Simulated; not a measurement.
# SnS2 (P6_3mc): converging the G0W0 gap

Wanted: a G0W0 gap for SnS2 (P6_3mc) that is converged in bands and cutoff, or an estimate of the limit.

Calculated with an electronic-structure code; G0W0 on LDA, plane waves, PAW; PAW set soft_1.

## Step 1: Set-up

It takes space group P6_3mc (No. 186, hexagonal). Conventional cell: a = 3.676 Å, b = 3.676 Å, c = 12.339 Å, α = 90.00°, β = 90.00°, γ = 120.00°. Nearest to Sn lie 6 S at 2.58 Å. Nearest to S lie 3 Sn at 2.58 Å. Nearest to S lie 3 Sn at 2.58 Å. Farther neighbours and most contacts between anions are not listed.

The cell and positions are those that the Materials Project relaxed with its own functionals (PBE, PBE+U or r2SCAN), kept fixed. This is not the form that SnS2 usually takes at ambient conditions.

## Step 2: 175 empty bands, screening to 66 eV

G0W0 replaces the xc potential by the self-energy, built once from these orbitals. Only a window of levels is corrected, while the sums run over the empty bands that the input names. This step takes PAW set soft_1 files.

Input file input.yaml:

```yaml
crystal:
  lattice:
    - [3.6758468805, 0.0, 0.0]
    - [-1.8379234402, 3.1833767789, 0.0]
    - [0.0, 0.0, 12.33894862]
  atoms:
    - { symbol: Sn, position: [0.33333333, 0.66666667, 0.62501007] }
    - { symbol: Sn, position: [0.66666667, 0.33333333, 0.12501007] }
    - { symbol: S, position: [0.66666667, 0.33333333, 0.74340412] }
    - { symbol: S, position: [0.33333333, 0.66666667, 0.24340412] }
    - { symbol: S, position: [0.0, 0.0, 0.00658781] }
    - { symbol: S, position: [0.0, 0.0, 0.50658781] }
kpoints:
  mp_grid: { grid: [6, 6, 2] }
hamiltonian:
  xc: lda
  pseudopotentials: { kind: paw, paw: { folder: soft_1 }, xc_functional: pbe }
scf:
  occupations: { method: fixed }
gw:
  n_empty_bands: 175
  ecut_chi: 66
  qp_bands: [v2, c2]
  qp_kpoints: band_edges
  screening: { model: contour_deformation }
```

On the command line:

```
$ dft run input.yaml --threads 4 --pin off --max-ram 138240MiB --backend cuda --events-out ev --progress --plain --runs-dir out --devices 1 --max-vram 26GiB
```

Numbers of over 12 decimals in the logs are rounded to 6 here.

The log of the run:

```text
GPUs: using 1 of 1 available (devices: 1).
Engine: dft, x86_64-unknown-linux-gnu
Pseudopotentials: kind: paw
Pseudopotential: Sn, paw, valence charge 14, recommended cutoff 420 eV (normal), soft_1/Sn.paw
Pseudopotential: S, paw, valence charge 6, recommended cutoff 420 eV (normal), soft_1/S.paw
Functional definition: SPW92
  exchange = slater_x
  correlation = pw_c
device memory: the entry about to start is reckoned to put 1.2 GiB on a device that reports 49.0 GiB free (of which the cap on the GPU budget leaves the run 26.0 GiB)
GPU FFT provider: cuFFT
GPU libraries: cuBLAS 13.8.2, cuFFT 12.4.0, cuSOLVER 12.3.4
Crystal: 6 atoms, lattice volume = 144.386 Å³
Basis set: ecut = 420 eV, 2837 PW (Γ)
Bands: 32, of which v1, the nominal top of the filled ones, is band 26 counted from 1 (25 counted from 0)
Symmetry: 12 space group operations
Space group: P63mc (ITA 186), of the structure as read, at distance tolerance 5.2e-5 Å
k-points: 14 of 72
Non-local potential: Sn, projectors of the file, l = 0: 2, l = 1: 2, l = 2: 2, l = 3: 1
Non-local potential: S, projectors of the file, l = 0: 2, l = 1: 2, l = 2: 1
PAW form: soft (Blöchl's): semilocal exchange-correlation on the pseudo side does not see the compensation charge
PAW frozen core: Sn, regenerated for the run's functional, and the local potential with it (the file was generated under x = pbe(κ = 0.804, μ = 0.219515), c = pbe(β = 0.066725))
PAW frozen core: S, regenerated for the run's functional, and the local potential with it (the file was generated under x = pbe(κ = 0.804, μ = 0.219515), c = pbe(β = 0.066725))
PAW one-centre angular grid: Sn, 590 points (default); XC on 64 Gauss nodes
PAW one-centre angular grid: S, 110 points (default); XC on 64 Gauss nodes
Initial density: superposition of atomic densities (chi_scale 0.1, normalization cell, long waves kept (reshape's long-wave potential 0.10 eV rms))
Initial wavefunctions: pseudopotential atomic-orbital guess
GPU buffer pool allocated for 56250 grid points (all kernels)
GPU transforms: local potential and band sums: pruned to the plane-wave sphere, on 25×25×90
Functional: x = slater, c = lda
SCF iter   1: F=—  HF=-15240.136771 eV  |F-HF|=—  |Δ(HF+E_count)|=         —  Δρ=2.89e-2  dr2=1.66e0  ethr=3.10e-3  ⟨swp⟩=4.9  Hψ=1873  notcnv=0  defer=56
preconditioner: auto → Resta (q_TF=auto, 2.301 Å⁻¹)  ε∞=3.1  [insulator: Δε(μ)=1.400 eV  Ē_g=15.520 eV  n_scr=38 (ndim 8)  ℏωp=22.3 eV  f_vac=0.025  ε∞_Penn≈3.1]
SCF iter   2: F=—  HF=-15239.693899 eV  |F-HF|=—  |Δ(HF+E_count)|=   4.43e-1  Δρ=1.45e-2  dr2=3.19e-1  ethr=3.10e-3  ⟨swp⟩=2.2  Hψ=623  notcnv=0  defer=56
SCF iter   3: F=—  HF=-15239.623108 eV  |F-HF|=—  |Δ(HF+E_count)|=   7.08e-2  Δρ=3.04e-3  dr2=1.18e-2  ethr=6.14e-4  ⟨swp⟩=2.6  Hψ=633  notcnv=0  defer=56
SCF iter   4: F=—  HF=-15239.622470 eV  |F-HF|=—  |Δ(HF+E_count)|=   6.37e-4  Δρ=9.94e-4  dr2=2.51e-3  ethr=2.28e-5  ⟨swp⟩=3.9  Hψ=1032  notcnv=0  defer=56
SCF iter   5: F=—  HF=-15239.621512 eV  |F-HF|=—  |Δ(HF+E_count)|=   9.59e-4  Δρ=3.05e-4  dr2=2.95e-4  ethr=4.82e-6  ⟨swp⟩=2.1  Hψ=793  notcnv=0  defer=56
SCF iter   6: F=—  HF=-15239.621507 eV  |F-HF|=—  |Δ(HF+E_count)|=   4.55e-6  Δρ=2.04e-4  dr2=1.45e-4  ethr=5.68e-7  ⟨swp⟩=2.7  Hψ=747  notcnv=0  defer=56
SCF iter   7: F=—  HF=-15239.621473 eV  |F-HF|=—  |Δ(HF+E_count)|=   3.40e-5  Δρ=9.73e-5  dr2=2.90e-5  ethr=2.78e-7  ⟨swp⟩=2.0  Hψ=504  notcnv=0  defer=45
SCF iter   8: F=—  HF=-15239.621466 eV  |F-HF|=—  |Δ(HF+E_count)|=   7.28e-6  Δρ=1.74e-5  dr2=1.02e-6  ethr=5.57e-8  ⟨swp⟩=2.2  Hψ=616  notcnv=0  defer=36
SCF iter   9: F=-15239.621466 eV  HF=-15239.621466 eV  |F-HF|=3.34e-8  |Δ(HF+E_count)|=   1.59e-7  Δρ=3.93e-6  dr2=4.69e-8  ethr=1.92e-10  ⟨swp⟩=11.2  Hψ=2191  notcnv=0
SCF 1 converged in 9 iterations: F = -15239.621466 eV  dr2 = 4.69e-8
  greatest PAW one-centre occupation: 0.994 electrons in one spin orbital (limit 2), on the Sn atom at site 0 (counted from 0), in its partial waves of l = 2
device memory: the entry about to start is reckoned to put 1.3 GiB (of the 1.4 GiB reckoned in all, the device holds 0.1 GiB already) on a device that reports 49.9 GiB free (of which the cap on the GPU budget leaves the run 25.9 GiB)
NSCF: frozen V_eff on 14 k-points, pencils in batches of 32, up to order 128
the band table was solved once the SCF had ended and its energy, with any forces and stress, was formed, with the checks that follow a solve (1939 applications of the Hamiltonian). They found nothing against the state; the energy, forces and stress were not computed again (output.eigenvalues in the input reference)
device memory: the entry about to start is reckoned to put 5.9 GiB on a device that reports 50.4 GiB free (of which the cap on the GPU budget leaves the run 26.0 GiB)
NSCF: frozen V_eff on 14 k-points
G₀W₀ screening: q 1/14
[... further progress lines ...]
SCF converged after 9 iterations
Free energy (F): -15239.621466 eV
Harris-Foulkes:  -15239.621466 eV  (|F-HF|=3.34e-8)
Internal energy: -15239.621466 eV  (E = F + TS)
E sigma→0 (E₀):  -15239.621466 eV
Fermi energy:    5.398143 eV
--- Per-component energies (eV) ---
  E_band       = -286.924917
  E_kinetic    = 760.997042
  E_local      = -3855.933270  (includes V_loc(G=0)·N_el)
  E_nonlocal   = 442.165475
  E_hartree    = 1777.591185
  E_xc         = -600.141735
  E_vxc        = -491.024591  (∫ρ·V_xc dr)
  E_paw        = -10762.750026  (= ΣΔE_a)
  E_vpaw       = -698.311759  (= ΣTr[D̂ρ^β])
  E_aug_tail   = 0.000556  (compensation charges beyond the density's cutoff)
  E_ewald      = -3003.013266
  E_core_change = 1.462573  (= ΣΔE_core)
  E_smearing   = -0.000000  (= −TS)
  E_closure    = -0.000000  (closes the sum)
  Σ components = -15239.621466   (vs F -15239.621466, Δ=0.00e0)
--- Band table (eV; the first three rows and the last of 14) ---
  k-point 0: bands = [... 22 lower, 5.1897, 5.2648, 5.2648, 5.3483, 7.1626, 8.1824, 8.9065, 8.9878, ... 2 higher]
  k-point 1: bands = [... 22 lower, 5.2300, 5.2300, 5.2300, 5.2300, 7.7707, 7.7707, 8.9464, 8.9464, ... 2 higher]
  k-point 2: bands = [... 22 lower, 4.3551, 5.2677, 5.3497, 5.3927, 8.1044, 8.2239, 9.7028, 10.0124, ... 2 higher]
  k-point 13: bands = [... 22 lower, 4.7233, 4.7233, 4.7249, 4.7249, 7.9310, 7.9310, 11.4106, 11.4106, ... 2 higher]
--- G₀W₀: contour deformation, 6 samples at zero and on the imaginary axis and 1 off it, 72 q-points, 175 empty bands' worth ---
  eigenvalues of the whole cell's RPA ε∞ on this k-mesh (on a slab, of 1 + 4πα/V) = 5.0913, 8.6908, 8.6908; static W/v taken at q = 0 is 0.128683
  bands read: the sum over 201 bands ends inside a degenerate multiplet in 8 slots, whose members it reads at an even weight; the widest, k=1: bands 201 to 204 (counted from 1) at 1/4 each
  gw.qp_kpoints: band_edges: 13 of 14 stored k-points solved, in 1 pass; an edge of the gap read off the rows below is read off those points alone
    valence top: of the k-points left out ik 13 came nearest to being solved in a further pass, in band 25 (counted from 1, as in the quasiparticle table): it holds the edge there only if its correction is more favourable than any solved in that band by at least 0.668 eV; those differ by 0.121 eV
    conduction bottom: of the k-points left out ik 13 came nearest to being solved in a further pass, in band 27 (counted from 1, as in the quasiparticle table): it holds the edge there only if its correction is more favourable than any solved in that band by at least 1.304 eV; those differ by 0.134 eV
    ik  band        ε_KS         Σx   Σc(E_QP)       V_xc       Z   E_QP_lin       E_QP  E_QP is
     0    25      5.2648   -18.2745     2.0765   -16.1260  0.7365     5.1928     5.1930  root
     0    26      5.3483   -18.2726     2.4859   -15.6237  0.7331     5.1848     5.1854  root
     0    27      7.1626   -11.5570    -3.1347   -15.5629  0.7826     8.0434     8.0337  root
     0    28      8.1824   -12.1808    -3.4431   -16.5601  0.7662     9.1385     9.1186  root
     1    25      5.2300   -18.2511     2.0927   -16.0839  0.7358     5.1554     5.1555  root
     1    26      5.2300   -18.2511     2.0927   -16.0839  0.7358     5.1554     5.1555  root
     1    27      7.7707   -12.1779    -3.1878   -16.2544  0.7720     8.6722     8.6594  root
     1    28      7.7707   -12.1779    -3.1878   -16.2544  0.7720     8.6722     8.6594  root
     2    25      5.3497   -18.2640     2.4651   -15.6337  0.7331     5.1840     5.1846  root
     2    26      5.3927   -18.2525     2.0738   -16.1063  0.7381     5.3204     5.3205  root
     2    27      8.1044   -11.9396    -3.4081   -16.2718  0.7596     9.0472     9.0285  root
     2    28      8.2239   -11.7501    -3.4934   -16.1721  0.7578     9.1728     9.1525  root
     3    25      5.3320   -18.1955     2.0992   -16.0180  0.7371     5.2536     5.2538  root
     3    26      5.3320   -18.1955     2.0992   -16.0180  0.7371     5.2536     5.2538  root
     3    27      8.1775   -11.8521    -3.4528   -16.2315  0.7583     9.1238     9.1041  root
     3    28      8.1775   -11.8521    -3.4528   -16.2315  0.7583     9.1238     9.1041  root
     4    25      5.2281   -18.1560     2.4575   -15.5200  0.7316     5.0489     5.0496  root
     4    26      5.2777   -18.2234     2.1359   -15.9918  0.7361     5.1819     5.1821  root
     4    27      7.1590   -10.6602    -3.2187   -14.7191  0.7708     8.0101     7.9991  root
     4    28      7.4311   -10.6788    -3.3534   -14.8873  0.7680     8.2997     8.2862  root
     5    25      5.1860   -18.1260     2.1712   -15.8504  0.7345     5.0812     5.0815  root
     5    26      5.1860   -18.1260     2.1712   -15.8504  0.7345     5.0812     5.0815  root
     5    27      7.3149   -10.7594    -3.2813   -14.8904  0.7686     8.1770     8.1646  root
     5    28      7.3149   -10.7594    -3.2813   -14.8904  0.7686     8.1770     8.1646  root
[...]
11    25      5.0894   -17.9793     2.4141   -15.3937  0.7300     4.9172     4.9179  root
    11    26      5.0894   -17.9793     2.4141   -15.3937  0.7300     4.9172     4.9179  root
    11    27      7.7112   -11.3641    -3.3294   -15.5748  0.7585     8.6081     8.5925  root
    11    28      7.7112   -11.3641    -3.3294   -15.5748  0.7585     8.6081     8.5925  root
    12    25      4.6840   -17.5584     2.5262   -14.8396  0.7216     4.4904     4.4915  root
    12    26      5.0821   -18.1017     2.4182   -15.5176  0.7294     4.9156     4.9162  root
    12    27      8.0030   -11.3323    -3.4941   -15.7305  0.7528     8.9279     8.9070  root
    12    28      8.0030   -11.3323    -3.4941   -15.7305  0.7528     8.9279     8.9070  root
```

Run time: 18 s. Hardware: 1 × NVIDIA H100 80GB HBM3 (shared by 3 runs) with 4 threads of AMD EPYC 7R13 (Zen 3), shared host; peak memory 1.3 GiB.

Numbers from this step:

| Quantity | Value |
| --- | --- |
| bands summed | 201 |
| RPA ε∞ on this mesh (eigenvalues) | 5.091, 8.691, 8.691 |
| plane waves in the screening matrix | 191 |
| q-points in the mesh | 72 |
| G0W0 gap on the mesh | 2.101 eV |
| k of the valence top | 0, 0.1667, 0 |
| k of the conduction bottom | 0, -0.5, 0 |
| starting gap on the mesh | 1.229 eV |
| Z at the valence top | 0.7381 |
| Z at the conduction bottom | 0.7744 |
| least direct G0W0 gap on the computed points | 2.337 eV |

The gap on the mesh goes from 1.23 eV to 2.10 eV, a correction of +0.87 eV. Between the two edge states, bare exchange in place of the xc potential would open the gap by 6.00 eV, and correlation takes back 5.13 eV.

## Step 3: 497 empty bands, screening to 132 eV

Bands and screening cutoff are moved together, since each hides the error of the other.

Edit input.yaml of step 2 so:

```diff
@@ -20,4 +20,4 @@
 gw:
-  n_empty_bands: 175
-  ecut_chi: 66
+  n_empty_bands: 497
+  ecut_chi: 132
   qp_bands: [v2, c2]
```

The log of the run:

```text
GPUs: using 1 of 1 available (devices: 1).
[...]
GPU FFT provider: cuFFT
GPU libraries: cuBLAS 13.8.2, cuFFT 12.4.0, cuSOLVER 12.3.4
Crystal: 6 atoms, lattice volume = 144.386 Å³
Basis set: ecut = 420 eV, 2837 PW (Γ)
Bands: 32, of which v1, the nominal top of the filled ones, is band 26 counted from 1 (25 counted from 0)
Symmetry: 12 space group operations
[...]
k-points: 14 of 72
[...]
GPU buffer pool allocated for 56250 grid points (all kernels)
[...]
SCF iter   1: F=—  HF=-15240.136771 eV  |F-HF|=—  |Δ(HF+E_count)|=         —  Δρ=2.89e-2  dr2=1.66e0  ethr=3.10e-3  ⟨swp⟩=4.9  Hψ=1873  notcnv=0  defer=56
[...]
SCF iter   9: F=-15239.621466 eV  HF=-15239.621466 eV  |F-HF|=3.34e-8  |Δ(HF+E_count)|=   1.59e-7  Δρ=3.93e-6  dr2=4.69e-8  ethr=1.92e-10  ⟨swp⟩=11.2  Hψ=2191  notcnv=0
SCF 1 converged in 9 iterations: F = -15239.621466 eV  dr2 = 4.69e-8
[...]
NSCF: frozen V_eff on 14 k-points, pencils in batches of 32, up to order 128
[...]
NSCF: frozen V_eff on 14 k-points
G₀W₀ screening: q 1/14
[... further progress lines ...]
SCF converged after 9 iterations
Free energy (F): -15239.621466 eV
[...]
Internal energy: -15239.621466 eV  (E = F + TS)
E sigma→0 (E₀):  -15239.621466 eV
Fermi energy:    5.398143 eV
[...]
--- Band table (eV; the first three rows and the last of 14) ---
  k-point 0: bands = [... 22 lower, 5.1897, 5.2648, 5.2648, 5.3483, 7.1626, 8.1824, 8.9065, 8.9878, ... 2 higher]
  k-point 1: bands = [... 22 lower, 5.2300, 5.2300, 5.2300, 5.2300, 7.7707, 7.7707, 8.9464, 8.9464, ... 2 higher]
  k-point 2: bands = [... 22 lower, 4.3551, 5.2677, 5.3497, 5.3927, 8.1044, 8.2239, 9.7028, 10.0124, ... 2 higher]
  k-point 13: bands = [... 22 lower, 4.7233, 4.7233, 4.7249, 4.7249, 7.9310, 7.9310, 11.4106, 11.4106, ... 2 higher]
[...]
0    25      5.2648   -18.2745     1.7298   -16.1260  0.7309     4.8423     4.8462  root
     0    26      5.3483   -18.2726     2.1293   -15.6237  0.7281     4.8228     4.8289  root
     0    27      7.1626   -11.5570    -3.4855   -15.5629  0.7783     7.6859     7.6830  root
     0    28      8.1824   -12.1808    -3.8182   -16.5601  0.7613     8.7499     8.7435  root
     1    25      5.2300   -18.2511     1.7477   -16.0839  0.7303     4.8065     4.8105  root
     1    26      5.2300   -18.2511     1.7477   -16.0839  0.7303     4.8065     4.8105  root
     1    27      7.7707   -12.1779    -3.5600   -16.2544  0.7674     8.2911     8.2872  root
     1    28      7.7707   -12.1779    -3.5600   -16.2544  0.7674     8.2911     8.2872  root
[...]
12    25      4.6840   -17.5584     2.2237   -14.8396  0.7170     4.1804     4.1890  root
    12    26      5.0821   -18.1017     2.0867   -15.5176  0.7243     4.5784     4.5848  root
    12    27      8.0030   -11.3323    -3.8466   -15.7305  0.7482     8.5610     8.5545  root
    12    28      8.0030   -11.3323    -3.8466   -15.7305  0.7482     8.5610     8.5545  root
```

Elapsed: 30 s, on 1 × NVIDIA H100 80GB HBM3 (shared by 3 runs) with 4 threads; peak memory 2 GiB.

Numbers from this step:

| Item | Value |
| --- | --- |
| bands summed | 523 |
| RPA ε∞ on this mesh (eigenvalues) | 5.082, 8.589, 8.589 |
| plane waves in the screening matrix | 497 |
| q-points in the mesh | 72 |
| G0W0 gap on the mesh | 2.150 eV |
| k of the valence top | 0, 0.1667, 0 |
| k of the conduction bottom | 0, -0.5, 0 |
| starting gap on the mesh | 1.229 eV |
| Z at the valence top | 0.7325 |
| Z at the conduction bottom | 0.7707 |
| least direct G0W0 gap on the computed points | 2.373 eV |

Against the run with 6×6×2 mesh, 175 empty bands, screening to 66 eV, PAW set soft_1 files, the gap moves by +0.05 eV.

## Step 4: 1069 empty bands, screening to 220 eV

Edit input.yaml of step 3 so:

```diff
@@ -20,4 +20,4 @@
 gw:
-  n_empty_bands: 497
-  ecut_chi: 132
+  n_empty_bands: 1069
+  ecut_chi: 220.0
   qp_bands: [v2, c2]
```

The log of the run:

```text
GPUs: using 1 of 1 available (devices: 1).
[...]
GPU FFT provider: cuFFT
GPU libraries: cuBLAS 13.8.2, cuFFT 12.4.0, cuSOLVER 12.3.4
Crystal: 6 atoms, lattice volume = 144.386 Å³
Basis set: ecut = 420 eV, 2837 PW (Γ)
Bands: 32, of which v1, the nominal top of the filled ones, is band 26 counted from 1 (25 counted from 0)
Symmetry: 12 space group operations
[...]
k-points: 14 of 72
[...]
1    28      7.7707   -12.1779    -3.7386   -16.2544  0.7664     8.1102     8.1086  root
[...]
12    25      4.6840   -17.5584     2.0888   -14.8396  0.7162     4.0398     4.0541  root
    12    26      5.0821   -18.1017     1.9380   -15.5176  0.7234     4.4248     4.4361  root
    12    27      8.0030   -11.3323    -4.0137   -15.7305  0.7473     8.3904     8.3875  root
    12    28      8.0030   -11.3323    -4.0137   -15.7305  0.7473     8.3904     8.3875  root
[key lines of the parts left out:]
SCF converged after 9 iterations
Free energy (F): -15239.621466 eV
Fermi energy:    5.398143 eV
```

Wall time 76 s (1 × NVIDIA H100 80GB HBM3 (shared by 3 runs) with 4 threads); peak memory 4.2 GiB; 2.5 min of CPU time.

This step gave:

```
bands summed                                 : 1095
RPA ε∞ on this mesh (eigenvalues)            : 5.082, 8.583, 8.583
plane waves in the screening matrix          : 1091
G0W0 gap on the mesh                         : 2.169 eV
k of the valence top                         : 0, 0.1667, 0
k of the conduction bottom                   : 0, -0.5, 0
starting gap on the mesh                     : 1.229 eV
least direct G0W0 gap on the computed points : 2.386 eV
```

Against the run with 6×6×2 mesh, 497 empty bands, screening to 132 eV, PAW set soft_1 files, the gap moves by +0.019 eV.

[end of part 1 of 2]

[Paths, hosts, dates, memory and timing lines, banners, echoed tables and standing remarks are left out of the program output.]

[Logs are printed without paths, hosts, clocks, repeated set-up lines and the standing remarks that a program may print on its own settings, such as how far it seeks lower states.]

[Runs of the session that timed out or met a known fault of the program may be left out.]

[Cells called generated may have been cut or substituted from an entry of the Crystallography Open Database or the Materials Project.]

[Hosts, paths, dates, database ids (printed as entryN), source tags and the programs' standing remarks are cut or masked in the printed files.]
